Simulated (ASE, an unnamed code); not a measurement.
# H2C4SCl2O2 (C2/c) (176 atoms): geometry optimisation

How does H2C4SCl2O2 (C2/c) (176 atoms) relax, and what do bonds, charges and levels look like afterwards?

Calculated with the unnamed code; Kohn-Sham DFT, PBE+D4, PAW (set soft_2), plane waves.

### Step 1. Starting point

The cell holds 176 atoms: 32 H, 64 C, 16 S, 32 Cl and 32 O. Cell: a = 15.176 Å, b = 10.584 Å, c = 17.490 Å, α = 90.0°, β = 90.3°, γ = 90.0°. It derives from H2C4SCl2O2 (C2/c), repeated 2×1×2. H2C4SCl2O2, space group C2/c, structure from the Crystallography Open Database, 2 x 1 x 2 conventional cells; every coordinate displaced by a Gaussian of 0.01 Å.

Before any run, some limits are plain. Only the Γ point is sampled, in a cell whose shortest periodic width is 11 Å.

### Step 2. Single point at the start

A single point comes first, to see the forces before anything moves.

File input.yaml:

```yaml
crystal:
  lattice:
    - [15.176, 0.0, 0.0]
    - [0.0, 10.584, 0.0]
    - [-0.08395, 0.0, 17.4898]
  atoms:
    - { symbol: H, position: [0.31965, 0.35044, 0.08781] }
    - { symbol: H, position: [0.18059, 0.34923, 0.16178] }
    - { symbol: H, position: [0.07082, 0.85139, 0.08884] }
    - { symbol: H, position: [0.43006, 0.85088, 0.16275] }
    - { symbol: H, position: [0.18031, 0.64918, 0.41135] }
    - { symbol: H, position: [0.31843, 0.64855, 0.33794] }
    - { symbol: H, position: [0.43069, 0.14861, 0.41189] }
    - { symbol: H, position: [0.07051, 0.14867, 0.33689] }
    - { symbol: C, position: [0.07163, 0.03842, 0.08725] }
    - { symbol: C, position: [0.42964, 0.03842, 0.16234] }
    - { symbol: C, position: [0.32019, 0.53689, 0.0874] }
    - { symbol: C, position: [0.17952, 0.5369, 0.16298] }
    - { symbol: C, position: [0.42891, 0.96341, 0.41254] }
    - { symbol: C, position: [0.06989, 0.96248, 0.33692] }
    - { symbol: C, position: [0.17961, 0.46227, 0.41269] }
    - { symbol: C, position: [0.32031, 0.46344, 0.33812] }
    - { symbol: C, position: [0.04291, 0.92452, 0.103] }
    - { symbol: C, position: [0.45961, 0.92508, 0.14709] }
    - { symbol: C, position: [0.29108, 0.42431, 0.10242] }
    - { symbol: C, position: [0.209, 0.42344, 0.14679] }
    - { symbol: C, position: [0.45867, 0.07489, 0.39678] }
    - { symbol: C, position: [0.04283, 0.0742, 0.35404] }
    - { symbol: C, position: [0.21013, 0.5754, 0.39708] }
    - { symbol: C, position: [0.29192, 0.57662, 0.35272] }
    - { symbol: S, position: [0.24998, 0.65674, 0.12463] }
    - { symbol: S, position: [0.99962, 0.15639, 0.12437] }
    - { symbol: S, position: [0.25039, 0.34375, 0.37543] }
    - { symbol: S, position: [0.0002, 0.84515, 0.37446] }
    - { symbol: Cl, position: [0.16057, 0.08823, 0.03774] }
    - { symbol: Cl, position: [0.33829, 0.08767, 0.21008] }
    - { symbol: Cl, position: [0.41229, 0.58687, 0.03768] }
    - { symbol: Cl, position: [0.08848, 0.58749, 0.21143] }
    [... 138 atom lines left out ...]
    - { symbol: O, position: [0.95739, 0.2234, 0.56459] }
    - { symbol: O, position: [0.54117, 0.22463, 0.685] }
    - { symbol: O, position: [0.79221, 0.2769, 0.93514] }
    - { symbol: O, position: [0.70808, 0.27592, 0.81456] }
    - { symbol: O, position: [0.54207, 0.77605, 0.93444] }
    - { symbol: O, position: [0.95837, 0.775, 0.81565] }
kpoints:
  mp_grid: { grid: [1, 1, 1] }
hamiltonian:
  xc: pbe
  dispersion: d4
scf:
  occupations: { method: fixed }
output:
  forces: true
  stress: true
  populations: intrinsic
  dos:
    method: { smearing: { sigma: 0.1 } }
    de: 0.1
    projected: { site_lists: { C: [C], Cl: [Cl], H: [H], O: [O], S: [S] } }
  eigenvalues: true
```

Launch:

```console
> dft run input.yaml --threads 4 --pin off --max-ram 8192MiB --backend cpu --events-out ev --progress --plain --runs-dir out
```

Numbers of over 12 decimals in the logs are rounded to 6 here.

What it wrote:

```text
Engine: dft, aarch64-unknown-linux-gnu
Pseudopotentials: kind: paw
Pseudopotential: H, paw, valence charge 1, recommended cutoff 420 eV (normal), H.paw
Pseudopotential: C, paw, valence charge 4, recommended cutoff 420 eV (normal), C.paw
Pseudopotential: S, paw, valence charge 6, recommended cutoff 420 eV (normal), S.paw
Pseudopotential: Cl, paw, valence charge 7, recommended cutoff 420 eV (normal), Cl.paw
Pseudopotential: O, paw, valence charge 6, recommended cutoff 420 eV (normal), O.paw
[... 5 lines on functional and potentials left out ...]
Crystal: 176 atoms, lattice volume = 2809.260 Å³
Basis set: ecut = 420 eV, 54887 PW (Γ), exchange–correlation on 216×144×240 points (8 copies of the dense FFT grid, shifted against one another)
Bands: 576, of which v1, the nominal top of the filled ones, is band 400 counted from 1 (399 counted from 0)
Symmetry: 1 space group operations
Space group: P1 (ITA 1), of the structure as read, at distance tolerance 1.4e-4 Å
k-points: 1
[... 11 lines on functional and potentials left out ...]
Initial density: superposition of atomic densities (neutral atoms: chi_scale 0, normalization atom), corrected by the library's trained network
Initial wavefunctions: pseudopotential atomic-orbital guess
Functional: x = pbe(κ = 0.804, μ = 0.219515), c = pbe(β = 0.066725)
SCF iter   1: F=—  HF=-83648.081441 eV  |F-HF|=—  |Δ(HF+E_count)|=         —  Δρ=6.70e-3  dr2=1.34e0  ethr=1.77e-3  ⟨swp⟩=5.0  Hψ=2242  notcnv=0  defer=167
preconditioner: auto → Resta (q_TF=auto, 2.213 Å⁻¹)  ε∞=3.0  [insulator: Δε(μ)=2.548 eV  Ē_g=13.839 eV  n_scr=520 (ndim 8)  ℏωp=19.4 eV  f_vac=0.187  ε∞_Penn≈3.0]
SCF iter   2: F=—  HF=-83647.649695 eV  |F-HF|=—  |Δ(HF+E_count)|=   4.32e-1  Δρ=3.51e-3  dr2=2.12e-1  ethr=1.68e-4  ⟨swp⟩=2.0  Hψ=905  notcnv=0  defer=174
SCF iter   3: F=—  HF=-83647.653031 eV  |F-HF|=—  |Δ(HF+E_count)|=   3.34e-3  Δρ=1.53e-3  dr2=5.52e-2  ethr=2.66e-5  ⟨swp⟩=2.0  Hψ=818  notcnv=0  defer=174
SCF iter   4: F=—  HF=-83647.651281 eV  |F-HF|=—  |Δ(HF+E_count)|=   1.75e-3  Δρ=3.91e-4  dr2=3.38e-3  ethr=6.90e-6  ⟨swp⟩=2.0  Hψ=811  notcnv=0  defer=174
SCF iter   5: F=—  HF=-83647.652781 eV  |F-HF|=—  |Δ(HF+E_count)|=   1.50e-3  Δρ=1.33e-4  dr2=4.66e-4  ethr=4.23e-7  ⟨swp⟩=2.0  Hψ=798  notcnv=0  defer=174
SCF iter   6: F=—  HF=-83647.653033 eV  |F-HF|=—  |Δ(HF+E_count)|=   2.51e-4  Δρ=5.81e-5  dr2=9.57e-5  ethr=5.83e-8  ⟨swp⟩=2.0  Hψ=812  notcnv=0  defer=160
SCF iter   7: F=—  HF=-83647.655411 eV  |F-HF|=—  |Δ(HF+E_count)|=   2.38e-3  Δρ=2.50e-5  dr2=1.68e-5  ethr=1.20e-8  ⟨swp⟩=2.0  Hψ=815  notcnv=0  defer=160
SCF iter   8: F=—  HF=-83647.655415 eV  |F-HF|=—  |Δ(HF+E_count)|=   3.69e-6  Δρ=1.06e-5  dr2=3.27e-6  ethr=2.11e-9  ⟨swp⟩=2.0  Hψ=812  notcnv=0  defer=160
SCF iter   9: F=—  HF=-83647.655415 eV  |F-HF|=—  |Δ(HF+E_count)|=   5.86e-7  Δρ=3.07e-6  dr2=3.54e-7  ethr=4.09e-10  ⟨swp⟩=2.0  Hψ=812  notcnv=0  defer=160
SCF iter  10: F=-83647.655415 eV  HF=-83647.655415 eV  |F-HF|=1.85e-8  |Δ(HF+E_count)|=   2.02e-7  Δρ=1.20e-6  dr2=5.26e-8  ethr=1.25e-11  ⟨swp⟩=16.0  Hψ=3866  notcnv=0
SCF 1 converged in 10 iterations: F = -83647.655415 eV  dr2 = 5.26e-8
  greatest PAW one-centre occupation: 0.909 electrons in one spin orbital (limit 2), on the Cl atom at site 166 (counted from 0), in its partial waves of l = 0
SCF converged after 10 iterations
Free energy (F): -83647.655415 eV
Harris-Foulkes:  -83647.655415 eV  (|F-HF|=1.85e-8)
Internal energy: -83647.655415 eV  (E = F + TS)
E sigma→0 (E₀):  -83647.655415 eV
Fermi energy:    1.299756 eV
--- Per-component energies (eV) ---
  E_band       = -5346.323021
  E_kinetic    = 19049.454245
  E_local      = -51396.698595  (includes V_loc(G=0)·N_el)
  E_nonlocal   = 4753.050928
  E_hartree    = 18193.766520
  E_xc         = -10723.365393
  E_vxc        = -12515.282031  (∫ρ·V_xc dr)
  E_paw        = -42170.187790  (= ΣΔE_a)
  E_vpaw       = -1624.407874  (= ΣTr[D̂ρ^β])
  E_aug_tail   = 0.026944  (compensation charges beyond the density's cutoff)
  E_ewald      = -21334.741085
  E_disp       = -18.961188  (pairwise vdW)
  E_smearing   = -0.000000  (= −TS)
  E_closure    = -0.000000  (closes the sum)
  Σ components = -83647.655415   (vs F -83647.655415, Δ=0.00e0)
--- Forces (eV/Å), atoms counted from 1 ---
  atom   1  H      3.90862485    -7.27481748    -2.36073897
  atom   2  H     -3.70484819    -7.04054792     2.28093055
  atom   3  H      4.37670613    -8.25515960    -2.58745196
  atom   4  H     -3.37795620    -6.26839130     2.06437073
  atom   5  H     -3.73450177     6.82546261     2.16125347
  atom   6  H      5.02514441     9.58039471    -3.22535812
  atom   7  H     -3.92334510     7.53780867     2.42648291
  atom   8  H      3.40539295     6.44767758    -2.22498537
  atom   9  C      0.55904979     1.31612167    -0.44990715
  atom  10  C     -0.92122798     1.50035870     0.72128277
  atom  11  C      1.72129678     2.52257783    -1.13005013
  atom  12  C     -1.01238610     1.63476525     0.49638988
  atom  13  C     -1.08529176    -2.72294046     0.78395362
  atom  14  C      1.73643701    -2.68013924    -0.83844661
[...]
atom 175  O      1.20084621    -1.20508427     1.89800042
  atom 176  O     -1.40314104    -1.50213031    -2.28283693
  max |Σ_I F_I| component: 5.04e-5 eV/Å
--- Stress (GPa, compression-positive) ---
        5.259248      -0.109400      -1.371962
       -0.109400      16.310056      -0.197086
       -1.371963      -0.197086       3.680879
  P = ⅓ Tr σ = 8.4167 GPa (84.167 kbar)
--- Band table (eV) ---
  k-point 0: bands = ["-21.8297", "-21.8271", "-21.8187", "-21.7641", [... 560 levels ...], "10.2019", "10.2077", "10.2241", "10.2344", "10.2455", "10.2463", "10.2582", "10.2748", "10.3215", "10.3284", "10.3342", "10.3506"]
--- intrinsic populations: 176 sites ---
  site symbol       q [e]
     0      H      0.7357
     1      H      0.7385
     2      H      0.7347
[...]
175      O      6.8763
  spilling = 0.000000 (of n_electrons = 800.000000)
```

The job ended after 70 s (4 threads of Arm Neoverse V2, shared host; peak memory 4.2 GiB).

Numbers from this run:

| Item | Value |
| --- | --- |
| free energy | -83647.6554 eV |
| free energy per atom | -475.2708 eV/atom |
| SCF cycles | 10 |
| pressure | 8.417 GPa |
| r.m.s. force component | 2.993 eV/Å |
| longest force | 12.78 eV/Å |
| Fermi energy | 1.3 eV |
| gap (highest filled to lowest empty level) | 2.464 eV |

The r.m.s. force component of 3.0 eV/Å and the pressure of 8.4 GPa set the starting point.

Length of the force by element:

```tsv
element	coordination	atoms	mean length of the force (eV/Å)	spread	least	most
C	all	64	4.89	2.99	0.178	12.8
Cl	all	32	0.278	0.203	0.0356	0.786
H	all	32	8.69	1.22	6.65	12.6
O	all	32	1.77	0.664	0.583	3.49
S	all	16	1.63	0.449	0.691	2.44
```

### Step 3. Cell and atoms relaxed

The cell is relaxed with the atoms, since the starting lattice needn't suit this functional.

input.yaml, the sections that differ from step 2:

```yaml
output:
  forces: true
relax:
  f_tol: 0.03
  max_steps: 124
  cell: {}
# crystal, kpoints, hamiltonian, scf: as in step 2
```

What it wrote:

```text
[...]
Crystal: 176 atoms, lattice volume = 2809.260 Å³
Basis set: ecut = 420 eV, 54887 PW (Γ), exchange–correlation on 216×144×240 points (8 copies of the dense FFT grid, shifted against one another)
Bands: 576, of which v1, the nominal top of the filled ones, is band 400 counted from 1 (399 counted from 0)
Symmetry: 1 space group operations
[...]
k-points: 1
[...]
SCF iter   1: F=—  HF=-83648.063333 eV  |F-HF|=—  |Δ(HF+E_count)|=         —  Δρ=6.68e-3  dr2=1.33e0  ethr=1.77e-3  ⟨swp⟩=5.0  Hψ=1996  notcnv=0  defer=164
[...]
SCF iter   3: F=—  HF=-83647.653616 eV  |F-HF|=—  |Δ(HF+E_count)|=   2.92e-3  Δρ=1.55e-3  dr2=5.69e-2  ethr=2.68e-5  ⟨swp⟩=3.0  Hψ=820  notcnv=0  defer=124
automatic band count: iteration 3 solves 526 bands in place of 576: the levels show a gap, and the empty bands left out lie too high to hold charge; the band table lists the bands solved (type scf.n_extra_bands for more)
SCF iter   4: F=—  HF=-83647.651304 eV  |F-HF|=—  |Δ(HF+E_count)|=   2.31e-3  Δρ=3.92e-4  dr2=3.34e-3  ethr=7.11e-6  ⟨swp⟩=2.0  Hψ=812  notcnv=0  defer=124
[...]
SCF iter  10: F=-83647.655415 eV  HF=-83647.655415 eV  |F-HF|=4.61e-9  |Δ(HF+E_count)|=   2.17e-7  Δρ=1.34e-6  dr2=5.93e-8  ethr=1.25e-11  ⟨swp⟩=4.0  Hψ=1569  notcnv=0
SCF 1 converged in 10 iterations: F = -83647.655415 eV  dr2 = 5.93e-8
[...]
relax step   1: F+E_penalty+E_count = -83647.65541532 eV  Δ(F+E_penalty+E_count) = +0.000e0 eV  max|allowed force component| = 1.073e1 eV/Å  Δτ_max = 0.0000 Å  P = +8.417 GPa  Ω = 2809.260 Å³  (10 SCF iters, dr2 threshold 1.00e-7 eV, accepted)
[... from here on, the SCF cycles and remarks between the steps are left out ...]
relax step   2: F+E_penalty+E_count = -83667.89004296 eV  Δ(F+E_penalty+E_count) = -2.023e1 eV  max|allowed force component| = 1.829e0 eV/Å  Δτ_max = 0.1924 Å  P = +3.432 GPa  Ω = 2606.165 Å³  energy of the carried Pulay correction = +3.985e-1 eV  (8 SCF iters, dr2 threshold 1.76e-5 eV, accepted)
relax step   3: F+E_penalty+E_count = -83669.08973206 eV  Δ(F+E_penalty+E_count) = -1.200e0 eV  max|allowed force component| = 7.862e-1 eV/Å  Δτ_max = 0.1180 Å  P = +0.626 GPa  Ω = 2854.885 Å³  energy of the carried Pulay correction = -8.560e-2 eV  (8 SCF iters, dr2 threshold 1.76e-5 eV, accepted)
relax step   4: F+E_penalty+E_count = -83669.67059683 eV  Δ(F+E_penalty+E_count) = -5.809e-1 eV  max|allowed force component| = 5.124e-1 eV/Å  Δτ_max = 0.0608 Å  P = +0.327 GPa  Ω = 2758.671 Å³  energy of the carried Pulay correction = +9.655e-2 eV  (7 SCF iters, dr2 threshold 1.76e-5 eV, accepted)
relax step   5: F+E_penalty+E_count = -83669.79632462 eV  Δ(F+E_penalty+E_count) = -1.257e-1 eV  max|allowed force component| = 2.445e-1 eV/Å  Δτ_max = 0.0616 Å  P = +0.054 GPa  Ω = 2742.927 Å³  energy of the carried Pulay correction = +1.270e-1 eV  (6 SCF iters, dr2 threshold 1.64e-5 eV, accepted)
relax step   6: F+E_penalty+E_count = -83669.87616043 eV  Δ(F+E_penalty+E_count) = -7.984e-2 eV  max|allowed force component| = 3.514e-2 eV/Å  Δτ_max = 0.0413 Å  P = +0.045 GPa  Ω = 2714.035 Å³  energy of the carried Pulay correction = +1.832e-1 eV  (7 SCF iters, dr2 threshold 3.74e-6 eV, accepted)
relax step   7: F+E_penalty+E_count = -83669.86732912 eV  Δ(F+E_penalty+E_count) = +8.831e-3 eV  max|allowed force component| = 4.242e-3 eV/Å  Δτ_max = 0.0154 Å  P = +0.002 GPa  Ω = 2721.783 Å³  energy of the carried Pulay correction = +1.681e-1 eV  (9 SCF iters, dr2 threshold 7.72e-8 eV, accepted)
relax step   8: F+E_penalty+E_count = -83669.75611063 eV  Δ(F+E_penalty+E_count) = +1.112e-1 eV  max|allowed force component| = 4.266e-3 eV/Å  Δτ_max = 0.0000 Å  P = -0.082 GPa  Ω = 2721.783 Å³  stress off target by 1.20e-1 GPa  SCF on the basis re-selected at this cell (its energy is not comparable with the rows above)  (6 SCF iters)
relax step   9: F+E_penalty+E_count = -83669.81424524 eV  Δ(F+E_penalty+E_count) = -5.813e-2 eV  max|allowed force component| = 4.984e-3 eV/Å  Δτ_max = 0.0259 Å  P = -0.007 GPa  Ω = 2697.317 Å³  energy of the carried Pulay correction = +4.183e-2 eV  (9 SCF iters, dr2 threshold 3.60e-8 eV, accepted)
relax step  10: F+E_penalty+E_count = -83669.82780270 eV  Δ(F+E_penalty+E_count) = -1.356e-2 eV  max|allowed force component| = 7.049e-3 eV/Å  Δτ_max = 0.0143 Å  P = +0.002 GPa  Ω = 2690.251 Å³  energy of the carried Pulay correction = +5.365e-2 eV  (10 SCF iters, accepted)
relax step  11: F+E_penalty+E_count = -83669.77790269 eV  Δ(F+E_penalty+E_count) = +4.990e-2 eV  max|allowed force component| = 6.937e-3 eV/Å  Δτ_max = 0.0000 Å  P = -0.011 GPa  Ω = 2690.251 Å³  stress off target by 3.06e-2 GPa  SCF on the basis re-selected at this cell (its energy is not comparable with the rows above)  (6 SCF iters)
[...]
SCF converged after 6 iterations
Free energy (F): -83669.777903 eV
[...]
Internal energy: -83669.777903 eV  (E = F + TS)
E sigma→0 (E₀):  -83669.777903 eV
Fermi energy:    1.855363 eV
[...]
--- Forces (eV/Å), atoms counted from 1 ---
  atom   1  H     -0.00087750    -0.00309342    -0.00025016
  atom   2  H      0.00075601    -0.00287375     0.00009558
  atom   3  H     -0.00120695    -0.00290431    -0.00012405
  atom   4  H      0.00061483    -0.00286670     0.00053702
  atom   5  H      0.00039025     0.00330242     0.00080567
  atom   6  H     -0.00075336     0.00260642     0.00030224
  atom   7  H      0.00072973     0.00283674     0.00015431
  atom   8  H     -0.00003141     0.00334026     0.00039325
  atom   9  C     -0.00379351    -0.00068883    -0.00007020
  atom  10  C      0.00338863     0.00054236     0.00046240
  atom  11  C     -0.00454161     0.00019201    -0.00080191
  atom  12  C      0.00354207    -0.00075253     0.00072240
  atom  13  C      0.00270452     0.00031939     0.00119595
  atom  14  C     -0.00330027    -0.00168450    -0.00040017
[...]
atom 175  O     -0.00182342    -0.00148134    -0.00462138
  atom 176  O      0.00242339    -0.00054265     0.00413829
  max |Σ_I F_I| component: 2.53e-6 eV/Å
--- Stress (GPa, compression-positive) ---
        0.020983       0.000003       0.001387
        0.000003      -0.024551       0.000042
        0.001387       0.000042      -0.030601
  P = ⅓ Tr σ = -0.0114 GPa (-0.114 kbar)
--- Relaxed structure (9 steps of the walk, 9 accepted, 2 SCFs on fresh bases) ---
  F+E_penalty+E_count = -83669.77790269 eV   max|allowed force component| = 6.937e-3 eV/Å   (the final SCF, on the basis selected at the relaxed cell)
  cell:  # Å, volume = 2690.2509 Å³
    - [15.420273, 0.000691194, -0.117535]
    - [0.00048205, 10.288924, 0.000625383]
    - [-0.220757, 0.00102961, 16.957970]
  atoms:
    - { symbol: H, position: [0.323457, 0.332502, 0.086527] }
    - { symbol: H, position: [0.176767, 0.332446, 0.163358] }
    - { symbol: H, position: [0.073455, 0.832479, 0.086469] }
    - { symbol: H, position: [0.426691, 0.832457, 0.163572] }
[...]
- { symbol: O, position: [0.958217, 0.765326, 0.811156] }
```

The job ended after 6.3 min (4 threads; peak memory 3.7 GiB).

Relaxation path:

```tsv
step	energy less that of the first step (eV)	largest force component (eV/Å)	pressure (GPa)	volume (Å³)
1	0.0000	10.7262	8.42	2809.26
2	-20.2346	1.8289	3.43	2606.16
3	-21.4343	0.7862	0.63	2854.89
4	-22.0152	0.5124	0.33	2758.67
5	-22.1409	0.2445	0.05	2742.93
6	-22.2207	0.0351	0.05	2714.04
7	-22.2119	0.0042	0.00	2721.78
8*	-22.1007	0.0043	-0.08	2721.78
9	-22.1588	0.0050	-0.01	2697.32
10	-22.1724	0.0070	0.00	2690.25
11*	-22.1225	0.0069	-0.01	2690.25
```

Relaxation steps marked * repeat the geometry before them on a plane-wave basis chosen anew for their cell, so energy and pressure can jump there.

```tsv
cell as run	before	after	change
a (Å)	15.176	15.421	+1.6 %
b (Å)	10.584	10.289	-2.8 %
c (Å)	17.490	16.959	-3.0 %
β (°)	90.28	91.18	+1.0 %
volume (Å³/atom)	15.96	15.29	-4.2 %
```

The atoms that moved most (Å, as changes of fractional coordinates times the final cell):

```tsv
atom	dx	dy	dz	length
H47	0.046	-0.208	-0.027	0.214
H96	0.063	0.203	-0.017	0.213
H140	0.074	0.196	-0.037	0.213
H6	0.077	0.197	-0.024	0.212
H52	0.051	0.201	-0.024	0.209
H46	-0.066	-0.196	0.025	0.209
H7	-0.062	0.196	0.026	0.207
H93	-0.068	0.193	0.025	0.207
```

The relaxation changed the energy by -126 meV/atom, and atoms moved by 0.11 Å r.m.s., 0.21 Å at most.

### Step 4. Structure statistics after relaxation

Density 1.83 g/cm³, 15.29 Å³ an atom.

Pair distribution functions g(r), in bins of 0.2 Å:

```tsv
r (Å)	total	C-C	C-Cl	C-H	C-O	C-S	Cl-Cl
1.00	1.92	0.00	0.00	14.45	0.00	0.00	0.00
1.20	0.00	0.00	0.00	0.00	0.00	0.00	0.00
1.40	2.79	13.40	0.00	0.00	0.00	0.00	0.00
1.60	0.79	0.00	5.95	0.00	0.00	0.00	0.00
1.80	0.70	0.00	0.00	0.00	0.00	10.60	0.00
2.00	0.00	0.00	0.00	0.00	0.00	0.00	0.00
2.20	0.94	0.00	0.00	7.08	0.00	0.00	0.00
2.40	0.97	2.96	0.00	0.00	0.00	0.00	0.00
2.60	1.60	1.26	0.00	0.00	4.67	5.05	0.00
2.80	0.29	0.00	2.17	0.00	0.00	0.00	0.00
3.00	0.48	0.00	0.00	0.00	0.00	0.00	0.00
3.20	0.94	0.00	0.00	0.00	1.61	0.00	0.00
3.40	0.58	0.00	0.00	1.47	1.51	0.00	0.00
3.60	1.45	1.24	1.24	1.27	2.69	0.00	2.62
3.80	1.38	0.58	0.00	1.11	2.29	0.00	4.58
4.00	1.31	1.54	5.29	0.00	1.00	2.06	0.00
4.20	0.74	0.00	0.94	0.00	0.00	3.75	0.00
4.40	0.80	0.90	1.73	2.54	0.00	0.00	0.00
4.60	1.27	2.42	0.80	0.77	1.61	0.00	3.13
4.80	1.34	0.00	0.70	2.17	1.41	2.96	0.00
5.00	0.75	0.00	0.65	0.69	1.34	0.00	0.00
5.20	0.73	0.62	1.24	1.25	0.00	1.23	0.00
5.40	0.84	0.29	1.16	0.57	1.15	1.14	1.11
5.60	1.09	1.89	1.04	0.00	2.13	1.09	0.00
5.80	0.69	0.98	1.00	0.49	0.99	0.00	0.98
6.00	0.83	0.23	0.46	1.37	0.94	0.00	1.84
6.20	0.85	0.88	0.94	1.77	0.00	0.00	0.85
6.40	1.73	2.03	1.16	1.22	0.82	1.67	3.24
```

(Part 1 of 2 ends here.)

[Logs are printed without paths, hosts, clocks, repeated set-up lines and the standing remarks that a program may print on its own settings, such as how far it seeks lower states.]

[Hosts, paths, dates, database ids (printed as entryN), source tags and the programs' standing remarks are cut or masked in the printed files.]
